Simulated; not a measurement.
# Effective band structure of Li4MoO5, part 2 of 2

Wanted: the spectral function A(k,E) of Li4MoO5 along the parent's path.

DFT, LDA, plane-wave PAW, default files, scalar-relativistic.

So far: The structure; Unfolding onto the small cell.

**2. Unfolding onto the small cell (continued)**

Electronic bands along the path, in eV, zero at the valence-band maximum; # counts the bands kept:

| point | up #27 | up #28 | up #29 | up #30 | down #27 | down #28 | down #29 | down #30 |
| --- | --- | --- | --- | --- | --- | --- | --- | --- |
| Γ | -0.38 | -0.22 | -0.19 | -0.13 | -0.38 | -0.22 | -0.19 | -0.13 |
| 0.43 of the way | -0.42 | -0.39 | -0.16 | -0.15 | -0.42 | -0.39 | -0.16 | -0.15 |
| X | -0.54 | -0.46 | -0.22 | -0.11 | -0.54 | -0.46 | -0.22 | -0.11 |
| jump to Y | -0.53 | -0.38 | -0.32 | -0.19 | -0.53 | -0.38 | -0.32 | -0.19 |
| 0.43 of the way | -0.53 | -0.42 | -0.21 | -0.10 | -0.53 | -0.42 | -0.21 | -0.10 |
| Γ | -0.38 | -0.22 | -0.19 | -0.13 | -0.38 | -0.22 | -0.19 | -0.13 |
| 0.57 of the way | -0.46 | -0.32 | -0.16 | -0.12 | -0.46 | -0.32 | -0.16 | -0.12 |
| Z | -0.40 | -0.37 | -0.17 | -0.11 | -0.40 | -0.37 | -0.17 | -0.11 |
| jump to R | -0.57 | -0.35 | -0.33 | -0.29 | -0.57 | -0.35 | -0.33 | -0.29 |
| 0.43 of the way | -0.54 | -0.36 | -0.32 | -0.18 | -0.54 | -0.36 | -0.32 | -0.18 |
| Γ | -0.38 | -0.22 | -0.19 | -0.13 | -0.38 | -0.22 | -0.19 | -0.13 |
| 0.43 of the way | -0.49 | -0.41 | -0.17 | -0.11 | -0.49 | -0.41 | -0.17 | -0.11 |
| T | -0.53 | -0.41 | -0.34 | 0.00 | -0.53 | -0.41 | -0.34 | 0.00 |
| jump to U | -0.48 | -0.29 | -0.24 | -0.03 | -0.48 | -0.29 | -0.24 | -0.03 |
| 0.43 of the way | -0.39 | -0.35 | -0.21 | -0.09 | -0.39 | -0.35 | -0.21 | -0.09 |
| Γ | -0.38 | -0.22 | -0.19 | -0.13 | -0.38 | -0.22 | -0.19 | -0.13 |
| 0.43 of the way | -0.52 | -0.38 | -0.35 | -0.15 | -0.52 | -0.38 | -0.35 | -0.15 |
| V | -0.61 | -0.41 | -0.38 | -0.13 | -0.61 | -0.41 | -0.38 | -0.13 |

Of the projections kept (Mo d, O p, not projected), the largest for each band there; the rest of the weight can lie on other orbitals:

| point | up #27 | up #28 | up #29 | up #30 | down #27 | down #28 | down #29 | down #30 |
| --- | --- | --- | --- | --- | --- | --- | --- | --- |
| Γ | O p 0.94 | O p 0.98 | O p 0.97 | O p 0.98 | O p 0.94 | O p 0.98 | O p 0.97 | O p 0.98 |
| X | O p 0.97 | O p 0.95 | O p 0.97 | O p 0.98 | O p 0.97 | O p 0.95 | O p 0.97 | O p 0.98 |
| Y | O p 0.96 | O p 0.98 | O p 0.96 | O p 0.97 | O p 0.96 | O p 0.98 | O p 0.96 | O p 0.97 |
| Γ | O p 0.94 | O p 0.98 | O p 0.97 | O p 0.98 | O p 0.94 | O p 0.98 | O p 0.97 | O p 0.98 |
| Z | O p 0.98 | O p 0.98 | O p 0.98 | O p 0.98 | O p 0.98 | O p 0.98 | O p 0.98 | O p 0.98 |
| R | O p 0.96 | O p 0.97 | O p 0.97 | O p 0.98 | O p 0.96 | O p 0.97 | O p 0.97 | O p 0.98 |

Peaks of A(k,E) at the labelled points: for each region the eleven nearest the zero at most, each over 6 % of that point's highest, and the highest may be left out; weight and spread sum the levels within three half widths or 0.3 eV, so near peaks share levels. Peaks of the spectral function, the first 40 of 57 rows:

| point | weight on | E (eV) | A (1/eV) | weight near the peak | rms spread of levels (eV) |
| --- | --- | --- | --- | --- | --- |
| Γ | total | -4.68 | 0.893 | 0.571 | 0.167 |
| Γ | total | -4.08 | 0.614 | 0.412 | 0.155 |
| Γ | total | -3.82 | 0.615 | 0.469 | 0.218 |
| Γ | total | -3.24 | 0.625 | 0.331 | 0.145 |
| Γ | total | -2.4 | 0.5 | 0.206 | 0.121 |
| Γ | total | -1.7 | 0.765 | 0.32 | 0.113 |
| Γ | total | -1.06 | 0.948 | 0.411 | 0.151 |
| Γ | total | -0.18 | 6.132 | 3.833 | 0.106 |
| Γ | total | 3.22 | 1.935 | 1.273 | 0.133 |
| Γ | total | 6.64 | 0.395 | 0.118 | 0 |
| X | total | -4.9 | 0.353 | 0.223 | 0.206 |
| X | total | -3.56 | 3.86 | 2.113 | 0.114 |
| X | total | -2.78 | 0.527 | 0.161 | 0.132 |
| X | total | -1.28 | 5.802 | 3.196 | 0.12 |
| X | total | 2.82 | 1.274 | 0.77 | 0.118 |
| X | total | 6.68 | 0.548 | 0.276 | 0.097 |
| U | total | -4.7 | 1.139 | 0.97 | 0.198 |
| U | total | -4.38 | 1.239 | 0.9 | 0.2 |
| U | total | -3.66 | 1.701 | 0.994 | 0.103 |
| U | total | -2.9 | 1.779 | 1.281 | 0.216 |
| U | total | -2.46 | 1.31 | 1.052 | 0.223 |
| U | total | -1.78 | 1.323 | 0.846 | 0.144 |
| U | total | -0.98 | 2.425 | 1.469 | 0.147 |
| U | total | 3.06 | 1.681 | 1.117 | 0.123 |
| U | total | 6.34 | 0.498 | 0.229 | 0 |
| K | total | -4.36 | 1.554 | 1.498 | 0.259 |
| K | total | -4.02 | 1.915 | 1.682 | 0.248 |
| K | total | -3.62 | 1.311 | 0.998 | 0.183 |
| K | total | -2.56 | 1.705 | 1.22 | 0.199 |
| K | total | -1.9 | 1.425 | 0.954 | 0.186 |
| K | total | -1.72 | 1.382 | 1.066 | 0.21 |
| K | total | -1.14 | 1.747 | 1.479 | 0.211 |
| K | total | -0.96 | 1.84 | 1.558 | 0.226 |
| K | total | 3.18 | 1.321 | 1.089 | 0.207 |
| K | total | 6.58 | 0.51 | 0.231 | 0 |
| L | total | -4.88 | 2.746 | 1.602 | 0.182 |
| L | total | -4.46 | 1.325 | 1.877 | 0.288 |
| L | total | -4.12 | 0.905 | 0.691 | 0.184 |
| L | total | -3.44 | 1.632 | 0.951 | 0.108 |
| L | total | -2.84 | 0.594 | 0.314 | 0.159 |

Edge weights, by row:

| state (among the solved points) | E (eV) | k1 | k2 | k3 | weight |
| --- | --- | --- | --- | --- | --- |
| valence top | -0.001 | 0.5001 | 0.9936 | 0.0065 | 0.353 |
| valence top | -0.001 | 0.3001 | 0.3936 | 0.2065 | 0.217 |
| valence top | -0.001 | 0.7001 | 0.5936 | 0.8065 | 0.191 |
| valence top | -0.001 | 0.1001 | 0.7936 | 0.9065 | 0.066 |
| conduction bottom | 2.752 | 0.3334 | 0.9957 | 0.8377 | 0.181 |
| conduction bottom | 2.752 | 0.3334 | 0.9957 | 0.3377 | 0.168 |
| conduction bottom | 2.752 | 0.1334 | 0.3957 | 0.0377 | 0.151 |
| conduction bottom | 2.752 | 0.1334 | 0.3957 | 0.5377 | 0.111 |

The DOS has structure finer than the step of the table below, so its rows give means over 1 eV, whole bins alone (the curve runs from -18.5 to 9.89 eV). Peaks (eV: height): total -16.0: 20.8, -4.8: 20.6, 3.0: 22.0, 3.2: 25.2; O 2p -1.5: 14.0, -1.2: 19.4, -0.9: 17.3, -0.4: 19.6; Mo 4d -4.8: 6.87, 3.0: 13.4, 3.2: 14.3, 7.8: 4.50; Li 2s -16.8: 1.10, -15.6: 1.35, 8.9: 1.38, 9.6: 1.88; O 2s -16.5: 10.5, -16.0: 17.2, -15.5: 18.4, -15.3: 16.1.

* holds the states left over by the projection beside any projected weight of its own, shared among the starred shells. Table of DOS by E, zero at the valence-band maximum; means over each step; 7 of 8 lines; values in states/eV/cell:

| E (eV) | total | O 2p | Mo 4d | Li 2s | O 2s | Li 2p* | Mo 5p* |
| --- | --- | --- | --- | --- | --- | --- | --- |
| -18 | 0 | 0 | 0 | 0 | 0 | 0 | 0 |
| -17 | 3.24 | 0.0294 | 0.154 | 0.356 | 2.33 | 0 | 0.0183 |
| -16 | 11.8 | 0.0542 | 1.11 | 0.508 | 9.77 | 0 | 0.116 |
| -15 | 4.97 | 0.0159 | 0.0330 | 0.203 | 4.60 | 0 | 0.0888 |
| -14 | 0 | 0 | 0 | 0 | 0 | 0 | 0 |
| -13 | 0 | 0 | 0 | 0 | 0 | 0 | 0 |
| -12 | 0 | 0 | 0 | 0 | 0 | 0 | 0 |
| -11 | 0 | 0 | 0 | 0 | 0 | 0 | 0 |
| -10 | 0 | 0 | 0 | 0 | 0 | 0 | 0 |
| -9 | 0 | 0 | 0 | 0 | 0 | 0 | 0 |
| -8 | 0 | 0 | 0 | 0 | 0 | 0 | 0 |
| -7 | 0 | 0 | 0 | 0 | 0 | 0 | 0 |
| -6 | 0 | 0 | 0 | 0 | 0 | 0 | 0 |
| -5 | 7.54 | 4.55 | 2.51 | 0.315 | 0.101 | 0.0291 | 0.0117 |
| -4 | 11.2 | 7.27 | 3.20 | 0.259 | 0.323 | 0.0825 | 0.0439 |
| -3 | 7.66 | 6.32 | 0.661 | 0.135 | 0.213 | 0.0888 | 0.0622 |
| -2 | 9.86 | 8.91 | 0.284 | 0.245 | 0.129 | 0.148 | 0.104 |
| -1 | 16.7 | 15.9 | 0.214 | 0.196 | 0.0693 | 0.213 | 0.127 |
| 0 | 7.05 | 6.85 | 0.0453 | 0.0286 | 0.0121 | 0.0674 | 0.0344 |
| 1 | 0 | 0 | 0 | 0 | 0 | 0 | 0 |
| 2 | 0 | 0 | 0 | 0 | 0 | 0 | 0 |
| 3 | 11.6 | 4.19 | 6.77 | 0.343 | 0.0413 | 0.193 | 0.0499 |
| 4 | 0.405 | 0.161 | 0.227 | 0.00681 | 0.00115 | 0.00743 | 0.00192 |
| 5 | 0 | 0 | 0 | 0 | 0 | 0 | 0 |
| 6 | 1.41 | 0.343 | 0.725 | 0.0412 | 0.167 | 0.101 | 0.0287 |
| 7 | 3.82 | 0.970 | 1.80 | 0.276 | 0.461 | 0.212 | 0.0572 |
| 8 | 3.40 | 0.885 | 1.36 | 0.385 | 0.431 | 0.212 | 0.0550 |
| 9 | 3.71 | 0.394 | 0.132 | 1.16 | 0.447 | 0.945 | 0.242 |

Simulated valence spectra by photon energy, shown to 13 eV, since a deeper line would dwarf them at some energies; the 100 % can be that line's tail at the edge; this run's widths, added to any smearing of the DOS itself: Gaussian 0.35 eV, Lorentzian 0.1 eV. Intensity against binding energy, zero at the valence-band maximum; values in % of the maximum within 13 eV:

| binding energy (eV) | 21.2 eV | 150 eV | 1486.7 eV | 5950 eV | 9251.7 eV |
| --- | --- | --- | --- | --- | --- |
| -1.0 | 1.08 | 1.07 | 0.387 | 0.364 | 0.411 |
| -0.5 | 2.52 | 2.51 | 0.764 | 0.635 | 0.694 |
| 0.0 | 33.2 | 33.4 | 8.04 | 5.25 | 5.29 |
| 0.5 | 94.7 | 95.0 | 24.2 | 16.9 | 17.4 |
| 1.0 | 97.7 | 97.8 | 26.6 | 20.4 | 21.8 |
| 1.5 | 80.5 | 80.0 | 24.9 | 21.3 | 23.5 |
| 2.0 | 51.5 | 51.0 | 19.1 | 19.2 | 22.5 |
| 2.5 | 51.3 | 50.7 | 23.7 | 29.7 | 38.6 |
| 3.0 | 47.3 | 46.0 | 26.9 | 38.6 | 53.3 |
| 3.5 | 56.1 | 43.3 | 55.9 | 62.2 | 67.9 |
| 4.0 | 75.4 | 54.9 | 79.8 | 85.6 | 90.4 |
| 4.5 | 81.0 | 54.8 | 88.3 | 89.7 | 90.8 |
| 5.0 | 55.2 | 36.1 | 60.5 | 60.0 | 59.6 |
| 5.5 | 3.24 | 2.26 | 3.42 | 3.53 | 3.62 |
| 6.0 | 1.16 | 0.876 | 1.19 | 1.31 | 1.40 |
| 6.5 | 0.670 | 0.538 | 0.696 | 0.811 | 0.906 |
| 7.0 | 0.452 | 0.384 | 0.489 | 0.609 | 0.706 |
| 7.5 | 0.331 | 0.300 | 0.384 | 0.514 | 0.616 |
| 8.0 | 0.255 | 0.248 | 0.327 | 0.471 | 0.580 |
| 8.5 | 0.204 | 0.215 | 0.297 | 0.458 | 0.579 |
| 9.0 | 0.168 | 0.195 | 0.285 | 0.469 | 0.604 |
| 9.5 | 0.140 | 0.183 | 0.286 | 0.499 | 0.654 |
| 10.0 | 0.120 | 0.179 | 0.300 | 0.550 | 0.730 |
| 10.5 | 0.103 | 0.182 | 0.328 | 0.626 | 0.839 |
| 11.0 | 0.0902 | 0.192 | 0.373 | 0.735 | 0.993 |
| 11.5 | - | 0.213 | 0.440 | 0.891 | 1.21 |
| 12.0 | - | 0.247 | 0.541 | 1.12 | 1.53 |
| 12.5 | - | 0.305 | 0.700 | 1.47 | 2.02 |

Maxima picked by a test of local sharpness, so broad peaks and shoulders can be missing; peaks within 0.45 eV of a curve's cut are left out. Valence peaks, by row:

| photon energy (eV) | binding energy (eV) | height (% of the maximum within 13 eV) | main shell | its share (%) |
| --- | --- | --- | --- | --- |
| 21.2 | 4.74 | 91.39 | O 2p | 52.42 |
| 21.2 | 2.54 | 51.49 | O 2p | 91.45 |
| 21.2 | 1.14 | 100 | O 2p | 97.31 |
| 21.2 | 0.5396 | 95.35 | O 2p | 98.06 |
| 150 | 16.19 | 124.1 | O 2s | 96.13 |
| 150 | 15.44 | 111.7 | O 2s | 99.08 |
| 150 | 4.74 | 60.42 | O 2p | 80.28 |
| 150 | 4.09 | 55.1 | O 2p | 80.7 |
| 150 | 2.54 | 50.84 | O 2p | 93.77 |
| 150 | 1.14 | 100 | O 2p | 98.53 |
| 150 | 0.5396 | 95.57 | O 2p | 99.06 |
| 1487 | 16.19 | 335.6 | O 2s | 89.3 |
| 1487 | 15.44 | 282.6 | O 2s | 98.44 |
| 1487 | 4.74 | 100 | Mo 4d | 84.72 |
| 1487 | 2.94 | 27.29 | Mo 4d | 37.69 |
| 1487 | 1.19 | 27.68 | O 2p | 73.78 |
| 5950 | 16.19 | 711.5 | O 2s | 93.02 |
| 5950 | 15.44 | 620.9 | O 2s | 98.93 |
| 5950 | 4.74 | 100 | Mo 4d | 82.44 |
| 5950 | 4.14 | 86.61 | Mo 4d | 73.24 |
| 5950 | 2.94 | 39.48 | O 2s | 34.05 |
| 5950 | 1.24 | 21.68 | O 2p | 47.54 |
| 9252 | 16.19 | 976.3 | O 2s | 93.36 |
| 9252 | 15.44 | 854.5 | O 2s | 99 |
| 9252 | 4.74 | 100 | Mo 4d | 77.39 |
| 9252 | 4.04 | 90.58 | Mo 4d | 63.44 |
| 9252 | 2.94 | 54.74 | Mo 5s | 39.65 |
| 9252 | 1.54 | 23.52 | O 2s | 31.92 |

The intensity has structure finer than the step of the table below, so its rows give means over 1 eV, whole bins alone (the curve runs from -18.5 to 1.39 eV). Peaks (eV: height): Mo L-beta2 -16.2: 24.2, -4.3: 100.0; O K -1.0: 99.9; O K, E along x -3.9: 52.0, -0.9: 97.0; O K, E along y -1.0: 107; O K, E along z -4.7: 52.3, -1.1: 96.3.

Shapes are the site's partial DOS without matrix elements, which overweights lines from ligand s bands. Table of intensity by emission energy less the core level's binding energy, zero at the valence-band maximum; means over each step; values in % of the unpolarised maximum:

| emission energy less the core level's binding energy (eV) | Mo L-beta2 | O K | O K, E along x | O K, E along y | O K, E along z |
| --- | --- | --- | --- | --- | --- |
| -18 | 6.24 | 0.0409 | 0.0415 | 0.0428 | 0.0385 |
| -17 | 15.7 | 0.228 | 0.227 | 0.286 | 0.171 |
| -16 | 22.3 | 0.367 | 0.404 | 0.383 | 0.315 |
| -15 | 11.6 | 0.157 | 0.184 | 0.162 | 0.125 |
| -14 | 5.25 | 0.0652 | 0.0663 | 0.0653 | 0.0638 |
| -13 | 3.41 | 0.0741 | 0.0746 | 0.0740 | 0.0738 |
| -12 | 2.96 | 0.0900 | 0.0902 | 0.0897 | 0.0900 |
| -11 | 3.11 | 0.113 | 0.113 | 0.113 | 0.113 |
| -10 | 3.77 | 0.148 | 0.148 | 0.147 | 0.149 |
| -9 | 5.13 | 0.203 | 0.203 | 0.202 | 0.205 |
| -8 | 7.89 | 0.303 | 0.301 | 0.300 | 0.307 |
| -7 | 14.4 | 0.523 | 0.515 | 0.516 | 0.537 |
| -6 | 33.4 | 1.51 | 1.41 | 1.51 | 1.61 |
| -5 | 78.6 | 28.1 | 25.8 | 26.7 | 31.8 |
| -4 | 93.2 | 45.0 | 48.9 | 45.3 | 40.8 |
| -3 | 56.6 | 43.1 | 43.0 | 41.8 | 44.4 |
| -2 | 29.5 | 59.4 | 57.5 | 56.8 | 63.8 |
| -1 | 17.5 | 95.9 | 93.2 | 101 | 93.3 |
| 0 | 9.81 | 44.1 | 49.4 | 44.5 | 38.5 |

Sums over each group's atoms; left-over states aren't shared out by site. Site centres, by row:

| group | element | shell | occupied states | centre of occupied part (eV) | centre up to the window's top (eV) |
| --- | --- | --- | --- | --- | --- |
| Mo | Mo | 5s | 0.8516 | -12 | -2.904 |
| Mo | Mo | 4d | 8.203 | -5.935 | 0.1615 |
| O | O | 2s | 17.55 | -15.31 | -13.26 |
| O | O | 2p | 49.87 | -2.125 | -1.231 |
| Li | Li | 2s | 2.246 | -9.294 | 0.6582 |

Window up to 9.9 eV. Shell moments, by row:

| element | shell | occupied states an atom | centre of occupied part (eV) | rms width of occupied part (eV) | centre up to the window's top (eV) | rms width up to the window's top (eV) |
| --- | --- | --- | --- | --- | --- | --- |
| Li | 2s | 0.2807 | -9.294 | 6.609 | 0.6582 | 9.794 |
| Mo | 5s | 0.4258 | -12 | 6.449 | -2.904 | 11.43 |
| Mo | 5p* | 0.3031 | -7.039 | 6.714 | 0.7547 | 9.127 |
| Mo | 4d | 4.101 | -5.935 | 4.519 | 0.1615 | 6.216 |
| O | 2s | 1.755 | -15.31 | 2.778 | -13.26 | 7.093 |
| O | 2p | 4.987 | -2.125 | 1.601 | -1.231 | 2.909 |
| Li | 2p* | 0.07858 | -1.988 | 1.293 | 6.239 | 4.552 |

Recipe: projected DOS times atomic cross section and asymmetry factor (unpolarised light, 90° from the beam), occupied states only, Fermi edge at 300 K, a Lorentzian width of 0.1 eV growing by 0 eV per eV of binding energy, and a resolution of 0.35 eV. Curves are cut 10 eV under the photon energy, above any shell that the free atom's threshold puts out of reach, or at the lower edge of the window: 11.2 eV at 21.2 eV, 18.5 eV at 150 eV, 18.5 eV at 1486.7 eV, 18.5 eV at 5950 eV and 18.5 eV at 9251.7 eV. A star in tables and legends marks shells that hold the states left over by the projection (1.0 % of the filled ones), a stand-in for orbitals that the files don't project on. Matrix elements of the solid and inelastic losses aren't modelled, nor non-dipole terms, which matter above 3 keV.

How the area divides among the shells (%):

| shell | 21.2 eV | 150 eV | 1486.7 eV | 5950 eV | 9251.7 eV |
| --- | --- | --- | --- | --- | --- |
| Mo 5s | 0.0 | 0.1 | 0.7 | 3.1 | 4.8 |
| Mo 4d | 18.6 | 3.7 | 23.9 | 12.9 | 9.2 |
| O 2s | 0.0 | 35.3 | 65.7 | 80.8 | 83.8 |
| O 2p | 80.9 | 60.6 | 9.4 | 2.7 | 1.8 |

The starting moments died away, so the state found is non-magnetic.

**3. Outcome**

```
least gap of the main run, on its meshes and path                                                       : 2.74 eV
valence top among the solved points                                                                     : 0.00 eV, weight 0.35 at (0.50, 0.99, 0.01) of the small cell's zone
conduction bottom among the solved points                                                               : 2.75 eV, weight 0.18 at (0.33, 1.00, 0.84) of the small cell's zone
weight of the stored levels near the edges (6 eV each way at most) held by levels of under half a state : 90 %, in 38.0 levels a point
strongest listed peak within 13 eV of the zero, at 1486.7 eV                                            : 4.7 eV binding, mostly Mo 4d
strongest listed peak within 13 eV of the zero, at 21.2 eV                                              : 1.1 eV binding, mostly O 2p
Mo 4d centre of the filled part                                                                         : -5.93 eV (4.1 states an atom)
```

In words: In Li4MoO5, 0 % of the unfolded weight of the stored levels near the edges (6 eV each way at most) lies in levels of weight 0.8 or more, which follow one band of the small cell, and 90 % in levels under 0.5 (counting the strongest levels, 40 or so a point); close or degenerate levels can share a band's weight without a visible splitting, and the cell has a gap of 2.74 eV. At 21.2 eV the valence spectrum has its highest listed peaks within 10.8 eV at 0.5 eV (O 2p), 1.1 eV (O 2p), 2.5 eV (O 2p) and 4.7 eV (O 2p). At 1486.7 eV the valence spectrum has its highest listed peaks within 13 eV at 1.2 eV (O 2p), 2.9 eV (mixed, Mo 4d leading) and 4.7 eV (Mo 4d), and the deeper O 2s line at 16.2 eV is higher still. The shell named is the one with most of the intensity, cross sections included, not always the one with most states there. In the main run, from 1486.7 eV towards hard X-rays the O 2s share grows by 18 points, as its cross section falls more slowly with photon energy than those of the shells it gains on. Semilocal Kohn–Sham gaps are too small. The cell isn't relaxed at this level (forces up to 0.57 eV/Å). The small cell is a construct: the lattice that results if the sites told apart by the superstructure are taken as alike. No such crystal need exist. Point labels of the unfolded spectra are those of the small cell's ideal zone; band tables of other cells use their own zones, and a strained cell shifts the points a little. In an ordered cell, fractional weights come from the new period, which folds the small cell's bands onto each other and mixes them.

The run (SCF, states at listed k-points, bands and DOS, LDA, spin-polarised, Li4MoO5, 20 atoms, k-mesh 6×6×4, cutoff 420 eV, dense mesh 8×8×6) took 4.3 min on 4 threads of Intel Xeon Platinum 8488C (Sapphire Rapids), shared host.

[Logs are printed without paths, hosts, clocks, repeated set-up lines and the standing remarks that a program may print on its own settings, such as how far it seeks lower states.]

[Hosts, paths, dates, database ids (printed as entryN), source tags and the programs' standing remarks are cut or masked in the printed files.]

[Maps of the electrostatic potential energy from the program leave out the sawtooth potential of an applied field or a dipole correction, so their vacuum need not be flat; work functions include it.]
